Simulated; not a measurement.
# K2RbCoF6 (Fm-3m): the gap up the ladder of methods, part 2 of 2

Aim: the gap of K2RbCoF6 (Fm-3m) at several levels of theory on one structure, with the time that each takes.

Density functionals, hybrids and G0W0, plane waves, PAW. Known limits of the many-body steps: finite bands, screening cutoff and k mesh; no spin-orbit coupling in G0W0; no spin polarisation.

So far. Step 11 (G0W0@HSE06, 4×4×4 mesh, 984 empty bands, screening to …): Over all 8 irreducible mesh points the G0W0 gap is 7.385 eV, direct, at k = (0.000, -0.500, -0.500). The HSE06 gap of this run on the mesh is 5.397 eV. The two states that bound the G0W0 gap lie that far apart at the start, so the correction of the gap is 7.385 − 5.397 = +1.988 eV. G0W0@HSE06 against G0W0@PBE with 1027 bands: 7.385 − 4.960 = +2.425 eV, with the same mesh, files and cutoffs, and both edges at the same k points.

In doubt: one-shot GW on d or f shells is unsure (steps 10, 11, 12), so the values of those runs are not to be relied on; masses and optical values from hybrid runs of this build are listed as unsure, which bears on the screening that GW takes from such a start.

### Step 13. The ladder

Each gap is the least one over the points named; times are wall times on shared hosts, not benchmarks. A G0W0 time includes the run's own self-consistent start. Runs with listed points see these and the mesh alone, so an edge that moves elsewhere is missed. Rows marked * are further runs, not shown as steps, whose inputs differ from the G0W0 step on the same start in the columns given; solver thresholds can differ too. Rows marked ? have an edge level that the program doubts. Symmetry makes (0.500, 0.000, 0.500) and (0.000, -0.500, -0.500) one point.

```csv
level,mesh,"files, cutoff","bands summed, screening",points,gap (eV),valence top,conduction bottom,least direct gap (eV),time
LDA,4×4×4,"soft_1 PAW, 420 eV",-,mesh and listed points,1.242,"(0.500, 0.000, 0.500)","(0.500, 0.000, 0.500)",1.242,5.2 s
PBEsol,4×4×4,"soft_1 PAW, 420 eV",-,mesh and listed points,1.392,"(0.500, 0.000, 0.500)","(0.500, 0.000, 0.500)",1.392,6.6 s
PBE,4×4×4,"soft_1 PAW, 420 eV",-,mesh and path,1.566,"(0.500, 0.000, 0.500)","(0.500, 0.000, 0.500)",1.566,7.9 s
PBE+SOC,4×4×4,"soft_1 PAW, 420 eV",-,mesh and listed points,1.518,"(0.500, 0.000, 0.500)","(0.500, 0.000, 0.500)",1.518,9.1 s
r2SCAN,4×4×4,"soft_1 PAW, 500 eV",-,mesh and listed points,2.607,"(0.500, 0.000, 0.500)","(0.500, 0.000, 0.500)",2.607,10 s
HSE06,4×4×4,"soft_1 PAW, 420 eV",-,mesh and listed points,5.397,"(0.500, 0.000, 0.500)","(0.500, 0.000, 0.500)",5.397,32 s
PBE0,4×4×4,"soft_1 PAW, 420 eV",-,mesh and listed points,6.207,"(0.500, 0.000, 0.500)","(0.500, 0.000, 0.500)",6.207,36 s
DDH-PBE0,4×4×4,"soft_1 PAW, 420 eV",-,mesh and listed points,9.911,"(0.500, 0.000, 0.500)","(0.500, 0.000, 0.500)",9.911,53 s
G0W0@PBE*?,4×4×4,"soft_1 PAW, 420 eV","204, 54 eV",all 8 irreducible mesh points,6.071,"(0.000, -0.500, -0.500)","(0.000, -0.500, -0.500)",6.071,11 s
G0W0@PBE*?,4×4×4,"soft_1 PAW, 420 eV","500, 108 eV",all 8 irreducible mesh points,5.201,"(0.000, -0.500, -0.500)","(0.000, -0.500, -0.500)",5.201,23 s
G0W0@PBE,4×4×4,"soft_1 PAW, 420 eV","1027, 180 eV",all 8 irreducible mesh points,4.960,"(0.000, -0.500, -0.500)","(0.000, -0.500, -0.500)",4.960,49 s
G0W0@PBE*?,2×2×2,"soft_1 PAW, 420 eV","500, 108 eV",all 3 irreducible mesh points,5.212,"(0.000, -0.500, -0.500)","(0.000, -0.500, -0.500)",5.212,11 s
G0W0@HSE06,4×4×4,"soft_1 PAW, 420 eV","1027, 180 eV",all 8 irreducible mesh points,7.385,"(0.000, -0.500, -0.500)","(0.000, -0.500, -0.500)",7.385,2.1 min
G0W0@PBE0,4×4×4,"soft_1 PAW, 420 eV","1027, 180 eV",all 8 irreducible mesh points,7.754,"(0.000, -0.500, -0.500)","(0.000, -0.500, -0.500)",7.754,2.5 min
```

### Step 14. Summary of results

```yaml
lda_over_mesh_and_listed_points: 1.242 eV
pbesol_over_mesh_and_listed_points: 1.392 eV
pbe_over_mesh_and_path: 1.566 eV
pbe_soc_over_mesh_and_listed_points: 1.518 eV
r2scan_over_mesh_and_listed_points: 2.607 eV
hse06_over_mesh_and_listed_points: 5.397 eV
pbe0_over_mesh_and_listed_points: 6.207 eV
ddh_pbe0_over_mesh_and_listed_points: 9.911 eV
g0w0_pbe_1027_bands_4x4x4_over_all_8_irreducible_mesh_points: 4.960 eV
g0w0_hse06_over_all_8_irreducible_mesh_points: 7.385 eV
g0w0_pbe0_over_all_8_irreducible_mesh_points: 7.754 eV
known_limits: finite bands, screening cutoff and k mesh; no spin-orbit coupling in G0W0; no spin polarisation
```

What this shows: The rows run from 1.242 eV (LDA) to 9.911 eV (DDH-PBE0). They differ in mesh, plane-wave cutoff, bands and screening cutoff of G0W0 and the points over which the gap was sought as well as in level, so only pairs that share these are like for like. PBEsol against LDA: 1.392 − 1.242 = +0.150 eV, with the same mesh, files and cutoff, and both edges at the same k points. PBE against PBEsol: 1.566 − 1.392 = +0.174 eV, with the same mesh, files and cutoff, and both edges at the same k points. PBE+SOC against PBE: 1.518 − 1.566 = −0.048 eV, with the same mesh, set of files (read in its fully relativistic form for the spin-orbit run) and cutoff, and both edges at the same k points. The spin-orbit run sees mesh and listed points alone, so its gap is an upper bound: the coupling can move an edge off these points, and the change over the zone, its sign included where it is small, is not known. HSE06 against PBE: 5.397 − 1.566 = +3.831 eV, with the same mesh, files and cutoff, and both edges at the same k points. PBE0 against HSE06: 6.207 − 5.397 = +0.810 eV, with the same mesh, files and cutoff, and both edges at the same k points. DDH-PBE0 against PBE0: 9.911 − 6.207 = +3.704 eV, with the same mesh, files and cutoff, and both edges at the same k points. G0W0@HSE06 against G0W0@PBE with 1027 bands: 7.385 − 4.960 = +2.425 eV, with the same mesh, files and cutoffs, and both edges at the same k points. G0W0@PBE0 against G0W0@HSE06 with 1027 bands: 7.754 − 7.385 = +0.369 eV, with the same mesh, files and cutoffs, and both edges at the same k points. The dielectric-dependent hybrid took 0.445 of exact exchange, against 0.25 in PBE0. G0W0@PBE (1027 bands, 4×4×4) moves the gap of its own start on the mesh by 4.960 − 1.566 = +3.394 eV, between the same two levels. Both edges that PBE shows over mesh and path lie at k points where levels were corrected. Levels at other points were not corrected, so a lower G0W0 gap elsewhere in the zone is not ruled out. G0W0@HSE06 moves the gap of its own start on the mesh by 7.385 − 5.397 = +1.988 eV, between the same two levels. Both edges that HSE06 shows over mesh and listed points lie at k points where levels were corrected. Levels at other points were not corrected, so a lower G0W0 gap elsewhere in the zone is not ruled out. G0W0@PBE0 moves the gap of its own start on the mesh by 7.754 − 6.207 = +1.547 eV, between the same two levels. Both edges that PBE0 shows over mesh and listed points lie at k points where levels were corrected. Levels at other points were not corrected, so a lower G0W0 gap elsewhere in the zone is not ruled out. What spin-orbit coupling does to the G0W0 levels was not computed, so no sum with the G0W0 gap is formed. For G0W0@PBE: from 204 bands and 54 eV to 1027 bands and 180 eV the gap moves by 4.960 − 6.071 = −1.111 eV (rung by rung 6.071, 5.201, 4.960 eV); bands and screening cutoff rise together, so their parts are not told apart. An edge row is in doubt in the runs with 204 and 500 bands, so no limit is drawn and it is not known. The other G0W0 rows are shown at one basis each (1027 bands), so their distance from the limit is not known here. With the 2×2×2 mesh in place of the 4×4×4 mesh and all else as in the G0W0@PBE row with 500 bands, the gap differs by 5.212 − 5.201 = +0.011 eV, and that of the start by 1.566 − 1.566 = +0.000 eV. The program doubts an edge level of G0W0@PBE with 500 bands (2×2×2, soft_1 PAW). The program doubts an edge level of G0W0@PBE with 500 bands (4×4×4, soft_1 PAW). For G0W0@PBE (1027 bands, 4×4×4): the program's warnings for this run: metallic iterate. For G0W0@HSE06: the program's warnings for this run: metallic iterate. For G0W0@PBE0: the program's warnings for this run: metallic iterate. For the further run with 204 bands on the 4×4×4 mesh, the program warns: metallic iterate. For the further run with 500 bands on the 4×4×4 mesh, the program warns: metallic iterate. For the further run with 500 bands on the 2×2×2 mesh, the program warns: metallic iterate. The G0W0 runs are scalar-relativistic. The runs have no spin polarisation, and the cell holds Co; whether a magnetic state lies lower is not shown here. Where d states form a band edge, one-shot GW is known to depend on its start; the orbital character of the edges was not analysed here. G0W0@PBE runs of this series with other atomic data on the same mesh, not shown as steps, give 4.889 eV (hard PAW, 1050 eV, 1502 bands, screening to 234 eV); where bands and cutoffs differ too, the part of the files is not isolated.

Wall times in the study that this comes from, which may hold more runs than are used here (K2RbCoF6, 10 atoms), all on 1 × NVIDIA H100 80GB HBM3 (shared by up to 6 runs) with 2 threads of AMD EPYC 7R13 (Zen 3), shared host:

| run | level | k-mesh | cutoff | empty bands | screening cutoff | frequencies | runs | wall time |
| --- | --- | --- | --- | --- | --- | --- | --- | --- |
| SCF and bands | PBE | 4×4×4 | 420 eV | – | – | – | 1 | 7.9 s |
| G0W0 | PBE | 2×2×2 to 4×4×4 | 420 eV to 1050 eV | 161 to 1459 | 54 eV to 234 eV | contour deformation | 5 | 11 s to 3 min each |
| SCF and bands | HSE06 | 4×4×4 | 420 eV | – | – | – | 1 | 32 s |
| SCF and bands | r2SCAN | 4×4×4 | 500 eV | – | – | – | 1 | 10 s |
| SCF and bands | PBE, spin-orbit | 4×4×4 | 420 eV | – | – | – | 1 | 9.1 s |
| G0W0 | HSE06 | 4×4×4 | 420 eV | 984 | 180 eV | contour deformation | 1 | 2.1 min |
| SCF and bands | PBE0 | 4×4×4 | 420 eV | – | – | – | 1 | 36 s |
| SCF and bands | LDA | 4×4×4 | 420 eV | – | – | – | 1 | 5.2 s |
| SCF and bands | PBEsol | 4×4×4 | 420 eV | – | – | – | 1 | 6.6 s |
| G0W0 | PBE0 | 4×4×4 | 420 eV | 984 | 180 eV | contour deformation | 1 | 2.5 min |
| SCF and bands | dielectric-dependent PBE0 | 4×4×4 | 420 eV | – | – | – | 1 | 53 s |

[Paths, hosts, dates, memory and timing lines, banners, echoed tables and standing remarks are left out of the program output.]

[Logs are printed without paths, hosts, clocks, repeated set-up lines and the standing remarks that a program may print on its own settings, such as how far it seeks lower states.]

[Runs of the session that timed out or met a known fault of the program may be left out.]

[Cells called generated may have been cut or substituted from an entry of the Crystallography Open Database or the Materials Project.]

[Hosts, paths, dates, database ids (printed as entryN), source tags and the programs' standing remarks are cut or masked in the printed files.]

[Where an RPA ε∞ is given, it is that of the G0W0 mesh and is not shown converged in it. Names of k-points follow the symmetry that the program found, which can be lower than the space group named. Band edges on a path are those of the sampled points; other points can move an edge, and change direct to indirect where valleys lie close.]

[Hybrid gaps are those of their k-mesh and are not shown converged in it.]
